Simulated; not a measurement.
# The hydrogen on a lattice site H_F in LiTaF6 (R-3) at charge 0, part 2 of 2

Aim: the structure, spin and electronic states of H_F in LiTaF6 (R-3) with charge 0. The model is a cell of 64 host atoms with 1 F taken out and 1 H put in.

Plane-wave PAW DFT, PBEsol; relaxation and single points of a defect supercell.

So far: Set-up; Geometry, PBEsol.

### 3. Single point

Level of this step: plane-wave PAW DFT, PBEsol; single point of a neutral defect supercell on the structure relaxed with PBEsol.

The relaxed structure is kept and the sampling changed to a 2×2×2 shifted mesh. This run also reports how far each state near the gap is spread.

The sampling is now a 2×2×2 shifted mesh.

The input, q0.point/input.yaml:

```yaml
crystal:
  checkpoint: "../q0.relax.run"
  host: checkpoint
basis:
  ecutwfc: 420
  xc_grid: 2
hamiltonian:
  xc: pbesol
kpoints:
  mp_grid: { grid: [2, 2, 2], shift: [0.5, 0.5, 0.5] }
scf:
  occupations: { method: fermi_dirac, width: 0.01 }
  max_iter: 100
output:
  forces: true
  eigenvalues: true
  charged_corrections:
    epsilon: 2.05
    static_epsilon: 6.02
    defect_position: [0.378889, 0.618009, 0.624179]
  eigenstates: { localisation: true }
  populations: true
  band_densities: [{ bands: [v1, v1] }, { bands: [c1, c1] }]
  write_density: true
  write_potential: true
  volumetric_format: npy
checkpoint:
  read: "../q0.relax.run"
  write: "../q0.point.run"
  compress: false
  write_wavefunctions: false
  write_every: 100000
```

Run with:

```sh
dft run input.yaml --threads 4 --pin off --max-ram 7536MiB --backend cpu --events-out ev --progress --plain --runs-dir out
```

Numbers of over 12 decimals in the logs are rounded to 6 here.

The log of the run:

```text
[...]
crystal.checkpoint: the structure is that of <dir>, a `relax` run, at its step 5: its result, under pbesol at a charge of 0 e; 64 atoms read, 0 with a starting moment; crystal.structure_sha256 for this input is
[...]
Crystal: 64 atoms, lattice volume = 974.976 Å³
Basis set: ecut = 420 eV, 19063 PW (Γ), exchange–correlation on 150×150×150 points (8 copies of the dense FFT grid, shifted against one another)
Bands: 293, of which v1, the nominal top of the filled ones, is band 229 counted from 1 (228 counted from 0)
Symmetry: 1 space group operations
[...]
k-points: 4 of 8 (time reversal used)
[...]
Stability of the state it starts from, as read at its close in the unpolarized treatment: not read negative (Ritz values of 1 − χ₀K, real part plus size of imaginary part, from 1.0 to 1.3, by its mixing steps under no symmetry)
[...]
iter 1 solved again at ethr=4.78e-7 eV; its pass at ethr=3.10e-3 eV (dr2=2.19e-3 eV) is discarded
[...]
SCF iter   5: F=-117784.165238 eV  HF=-117784.165238 eV  |F-HF|=3.61e-8  |Δ(HF+E_count)|=   1.46e-7  Δρ=3.22e-6  dr2=7.99e-8  ethr=2.18e-11  ⟨swp⟩=10.2  Hψ=6722  notcnv=0
SCF 1 converged in 5 iterations: F = -117784.165238 eV  dr2 = 7.99e-8
[...]
SCF converged after 5 iterations
Free energy (F): -117784.165238 eV
[...]
Internal energy: -117784.165238 eV  (E = F + TS)
E sigma→0 (E₀):  -117784.165238 eV
Fermi energy:    3.216447 eV
[...]
--- Forces (eV/Å), atoms counted from 1 ---
  atom   1  Li     0.00023738    -0.00128313     0.00224347
  atom   2  Ta    -0.01063527    -0.00957931     0.00590368
  [... 10 atoms left out ...]
  atom  13  F      0.00593461    -0.00319658    -0.00480619
  [... 5 atoms left out ...]
  atom  19  F     -0.00183252     0.00420444     0.00307571
  [... 5 atoms left out ...]
  atom  25  Li    -0.00644583    -0.00550431     0.00385398
  [... 1 atom left out ...]
  atom  27  F     -0.00531237     0.00518934    -0.00221688
  [... 1 atom left out ...]
  atom  29  F      0.00089160    -0.00652042    -0.00368782
  [... 1 atom left out ...]
  atom  31  H      0.01373768     0.01306172    -0.01174453
  atom  32  F     -0.00375983     0.00439354     0.00330451
  [... 13 atoms left out ...]
  atom  46  F      0.00509999     0.00048136    -0.00401334
  [... 9 atoms left out ...]
  atom  56  F     -0.00193815     0.00488767    -0.00014272
  [... 1 atom left out ...]
  atom  58  Ta    -0.01092952    -0.00847784     0.02062959
  [... 6 atoms left out ...]
  max |Σ_I F_I| component: 6.10e-5 eV/Å
--- Band table (eV) ---
[...]
[... further k-points left out ...]
--- Löwdin populations: 64 sites ---
  site symbol       q [e]
     0     Li      2.2410
     1     Ta     10.9222
  [... 10 atoms left out ...]
    12      F      7.4187
  [... 5 atoms left out ...]
    18      F      7.4188
  [... 5 atoms left out ...]
    24     Li      2.2452
  [... 1 atom left out ...]
    26      F      7.4388
  [... 1 atom left out ...]
    28      F      7.4387
  [... 1 atom left out ...]
    30      H      1.3526
    31      F      7.4386
  [... 13 atoms left out ...]
    45      F      7.4194
  [... 9 atoms left out ...]
    55      F      7.4193
  [... 1 atom left out ...]
    57     Ta     11.0565
  [... 6 atoms left out ...]
  spilling = 0.003811 (of n_electrons = 458.000000)
--- Band densities, each state counted as filled ---
  window                                       electrons  max residual (eV)  cut levels
  bands: [v1, v1]                               2.000000             2.0e-9           0
  bands: [c1, c1]                               2.000000             2.4e-4           0
```

Wall time 81 s (4 threads of Arm Neoverse V1, shared host); peak memory 4.9 GiB.

In the SCF lines HF is the Harris–Foulkes energy and dr2 the Hartree energy of the density residual, in eV; the loop may stop once dr2 is under the threshold and the program's other checks hold. Hψ counts applications of the Hamiltonian.

Under PBEsol at a 2×2×2 shifted mesh the largest force component on this structure is 0.02 eV/Å.

States next to the filling edge at the first k-point, on the run's own zero (eigenstates.tsv). The participation number counts the atoms that a state is spread over, of 64; bands count from 0.

| spin | band | energy (eV) | occupation | participation | largest share on | share |
| --- | --- | --- | --- | --- | --- | --- |
| both | 223 | -1.096 | 2.00 | 23.0 | F36 | 0.08 |
| both | 224 | -1.084 | 2.00 | 18.2 | F22 | 0.06 |
| both | 225 | -1.069 | 2.00 | 25.4 | F4 | 0.06 |
| both | 226 | -1.066 | 2.00 | 30.4 | F4 | 0.05 |
| both | 227 | -1.058 | 2.00 | 20.7 | F6 | 0.06 |
| both | 228 | 1.249 | 2.00 | 2.1 | H31 | 0.68 |
| both | 229 | 5.180 | 0.00 | 2.8 | Ta58 | 0.57 |
| both | 230 | 5.181 | 0.00 | 2.8 | Ta58 | 0.57 |
| both | 231 | 5.334 | 0.00 | 14.2 | Ta26 | 0.15 |
| both | 232 | 5.344 | 0.00 | 14.0 | Ta34 | 0.16 |
| both | 233 | 5.345 | 0.00 | 15.3 | Ta10 | 0.14 |

Under PBEsol at the first k-point of a 2×2×2 shifted mesh, the highest filled state is spread over 2 of 64 atoms, and the lowest empty one, 3.93 eV above it, is spread over 3 of 64 atoms.

Valence electrons by atom (Löwdin), nearest atoms first, with the excess over far atoms of the same element, which can also hold differences between inequivalent host sites (the log counts sites from 0):

| atom | distance from the centre (Å) | electrons | excess |
| --- | --- | --- | --- |
| H31 | 0.09 | 1.353 | - |
| Ta58 | 1.92 | 11.056 | 0.134 |
| Li25 | 2.04 | 2.245 | 0.004 |
| F46 | 2.63 | 7.419 | -0.016 |
| F56 | 2.64 | 7.419 | -0.016 |
| F13 | 2.65 | 7.419 | -0.017 |
| F19 | 2.66 | 7.419 | -0.017 |
| F27 | 2.84 | 7.439 | 0.003 |

Smooth density of the highest filled band in the ac plane at fractional y = 0.618, through the centre, with atoms of F and H within 0.45 Å of it.

Values in units of 1e-1 Å⁻³, 13 rows by 16 columns, each cell a mean:
```
0.0 0.0 0.0 0.0 0.0 0.0 0.0 0.0 0.0 0.0 0.0 0.0 0.0 0.0 0.0 0.0
0.0 0.1 0.1 0.0 0.0 0.0 0.2 0.0 0.0 0.0 0.0 0.0 0.0 0.0 0.0 0.0
0.0 0.0 0.0 0.0 0.0 0.0 0.0 0.0 0.0 0.0 0.0 0.0 0.0 0.0 0.0 0.0
0.0 0.0 0.0 0.1 0.3 0.7 0.4 0.1 0.0 0.0 0.0 0.0 0.0 0.0 0.0 0.0
0.0 0.0 0.0 0.1 0.6 3.9 5.8 0.8 0.1 0.0 0.0 0.0 0.0 0.0 0.0 0.0
0.0 0.0 0.0 0.0 0.2 1.7 5.9 2.3 0.3 0.0 0.0 0.0 0.0 0.0 0.0 0.0
0.0 0.0 0.0 0.0 0.0 0.1 0.6 0.7 0.1 0.0 0.0 0.0 0.0 0.0 0.0 0.0
0.0 0.0 0.0 0.0 0.0 0.2 0.2 0.0 0.0 0.2 0.1 0.0 0.0 0.0 0.0 0.0
0.0 0.0 0.0 0.0 0.0 0.0 0.2 0.0 0.0 0.1 0.2 0.0 0.0 0.0 0.0 0.0
0.0 0.0 0.0 0.0 0.0 0.0 0.0 0.0 0.0 0.0 0.0 0.0 0.0 0.0 0.0 0.0
0.0 0.0 0.0 0.0 0.0 0.0 0.0 0.0 0.0 0.0 0.0 0.0 0.0 0.0 0.0 0.0
0.0 0.0 0.0 0.0 0.0 0.0 0.0 0.0 0.0 0.0 0.0 0.0 0.0 0.0 0.0 0.0
0.0 0.0 0.0 0.0 0.0 0.0 0.0 0.0 0.0 0.0 0.0 0.0 0.0 0.0 0.0 0.0
```
Columns run along a (11.1 Å), rows up along c (11.1 Å). Atoms in or near the plane, at fractional coordinates: F at (0.37, 0.39), F at (0.38, 0.12), F at (0.12, 0.38), F at (0.38, 0.88), H at (0.38, 0.62), F at (0.12, 0.88), F at (0.88, 0.38), F at (0.88, 0.12), F at (0.61, 0.38), F at (0.88, 0.88), F at (0.88, 0.62), F at (0.62, 0.88).

Smooth density of the lowest empty band in the ac plane at fractional y = 0.618, through the centre, with atoms of F and H within 0.45 Å of it.

Ten steps, logarithmic in the rise over the least value, from '0' (0.00 Å⁻³) to '9' (0.26 Å⁻³), each cell a mean:
```
0000000000001110000000000000000
0000000000000000000000000000000
0000000000011000000000000000000
0000000000011000000000000000000
0000000000000000000000000000000
0000000000000000000000000000000
0000000000000000000000000000000
0000000000000000000000000000000
0000000000000110000000000000000
0000000012332111000000000000000
0000000002466532100000000000000
0000000001478985210000000000000
0000000012348998411100000000000
0000000003785677424400000000000
0000000000498212113640000000000
0000000001389612221553100000000
0000000000245410221022100000000
0000000000012210000000000000000
0000000000000000000000000000000
0000000000000000000000000000000
0000000000010000000000000000000
0000000000000000000000000000000
0000000000000000000000000000000
0000000000001100000000000000000
```
Columns run along a (11.1 Å), rows up along c (11.1 Å). Atoms in or near the plane, at fractional coordinates: F at (0.37, 0.39), F at (0.38, 0.12), F at (0.12, 0.38), F at (0.38, 0.88), H at (0.38, 0.62), F at (0.12, 0.88), F at (0.88, 0.38), F at (0.88, 0.12), F at (0.61, 0.38), F at (0.88, 0.88), F at (0.88, 0.62), F at (0.62, 0.88).

Electrostatic potential energy in the ac plane at fractional y = 0.618, through the centre, with atoms of F and H within 0.45 Å of it. With pseudopotentials it is smooth inside the atoms' cores, unlike the true potential.

Ten even steps from '_' (-41 eV) to '@' (9 eV), each cell a mean:
```
##%%%%@@@@@@@@@@@@@@%%%%##******%%%%%%@@@@@@@@@@@@@@%%%%##****
####--::++@@@@@@@@%%--::==##****##++::--##@@@@@@@@**::--**##**
%%##::____==@@@@@@@@--____--%%%%%%++____..##@@@@@@**____..**%%
@@@@##--..::%%@@@@@@%%--..::%%@@@@%%++::..**@@@@@@@@**::..++@@
@@@@@@@@####@@@@@@@@@@@@####@@@@@@@@@@%%##%%@@@@@@@@@@%%##%%@@
@@@@@@@@@@@@@@@@@@@@@@@@@@@@@@@@@@@@@@@@@@@@@@@@@@@@@@@@@@@@@@
@@@@@@@@@@@@@@@@@@@@@@@@@@@@@@@@@@@@@@@@@@@@@@@@@@@@@@@@@@@@@@
@@@@@@@@@@@@@@@@@@@@@@@@@@@@@@@@@@@@@@@@@@@@@@@@@@**--++%%@@@@
@@@@@@@@@@@@@@@@@@@@%%--++@@@@@@@@@@@@@@@@@@@@@@@@**____::%%@@
@@@@@@@@@@@@@@@@@@@@@@**--##@@@@@@@@@@@@@@@@@@@@@@@@==____++@@
@@@@@@@@@@@@@@@@@@@@@@@@%%%%%%@@@@@@@@@@@@@@@@@@@@@@%%**++##%%
%%@@@@@@@@@@@@@@@@@@@@%%%%####%%@@@@@@@@@@@@@@@@@@@@@@%%######
##%%%%@@@@@@@@@@@@@@%%%%##****##%%%%%%@@@@@@@@@@@@@@%%%%##****
####--::++@@@@@@@@%%::..==####**##==..--##@@@@@@@@**::--**##**
%%##::____==@@@@@@@@--____--%%%%%%++____..%%@@@@@@**____..**%%
@@@@##--..--%%@@@@@@%%==..--%%@@@@%%**::::**@@@@@@@@++....++@@
@@@@@@@@%%%%@@@@@@@@@@@@%%%%@@@@@@@@@@@@%%@@@@@@@@@@@@%%##%%@@
@@@@@@@@@@@@@@@@@@@@@@@@@@@@@@@@@@@@@@@@@@@@@@@@@@@@@@@@@@@@@@
@@@@@@@@@@@@@@@@@@@@@@@@@@@@@@@@@@@@@@@@@@@@@@@@@@@@@@@@@@@@@@
@@@@@@@@@@@@@@@@@@%%====##@@@@@@@@@@@@@@@@@@@@@@@@##--++%%@@@@
@@@@@@@@@@@@@@@@@@%%::____++@@@@@@@@@@@@@@@@@@@@@@**____::%%@@
@@@@@@@@@@@@@@@@@@@@##..__::%%@@@@@@@@@@@@@@@@@@@@@@==____++@@
@@@@@@@@@@@@@@@@@@@@@@##++**%%@@@@@@@@@@@@@@@@@@@@@@%%**++##%%
%%@@@@@@@@@@@@@@@@@@@@%%######%%@@@@@@@@@@@@@@@@@@@@@@%%######
```
Columns run along a (11.1 Å; values clipped at the 3rd and 97th percentile), rows up along c (11.1 Å). Atoms in or near the plane, at fractional coordinates: F at (0.37, 0.39), F at (0.38, 0.12), F at (0.12, 0.38), F at (0.38, 0.88), H at (0.38, 0.62), F at (0.12, 0.88), F at (0.88, 0.38), F at (0.88, 0.12), F at (0.61, 0.38), F at (0.88, 0.88), F at (0.88, 0.62), F at (0.62, 0.88).

### 4. Summary of results

```yaml
charge: 0
total_moment: none, the run has no spin polarisation
energy_gained_in_the_first_finished_relaxation_of_this_state_as_set_up: 1.13 eV, from the randomly displaced start
largest_displacement_from_the_ideal_sites: 0.09 Å
neighbours_of_h31: Ta 1.83, Li 2.13, F 2.58, F 2.58, F 2.58, F 2.59 Å
move_of_h31_off_its_site: 0.09 Å
highest_filled_state_at_the_first_k_point: spread over 2 of 64 atoms
lowest_empty_state_at_the_first_k_point: 3.93 eV above it, spread over 3 of 64 atoms
```

In words: At charge 0 the cell relaxes by 1.13 eV from its start (a figure that depends in part on that start) in its first finished relaxation; after the last one (PBEsol) atoms stand up to 0.09 Å from the ideal sites; at the first k-point the highest filled state is spread over 2 of 64 atoms and the lowest empty one lies 3.93 eV above it. The energy fell by 1.126 eV from the randomly displaced start; against the sites as typed, H31 ends farthest off, by 0.09 Å, once the mean shift is taken out. What this leaves open: PBEsol makes the gap too small and tends to spread out bound carriers; spin–orbit coupling, which can matter with heavy atoms, is left out.

[Logs are printed without paths, hosts, clocks, repeated set-up lines and the standing remarks that a program may print on its own settings, such as how far it seeks lower states.]

[Hosts, paths, dates, database ids (printed as entryN), source tags and the programs' standing remarks are cut or masked in the printed files.]

[A defect's name tells the site on which it was built; relaxed atoms can leave that site.]

[For some hosts the program warned that the k-mesh of the response run may be too coarse for force constants and the static dielectric constant; such warnings are not shown here.]
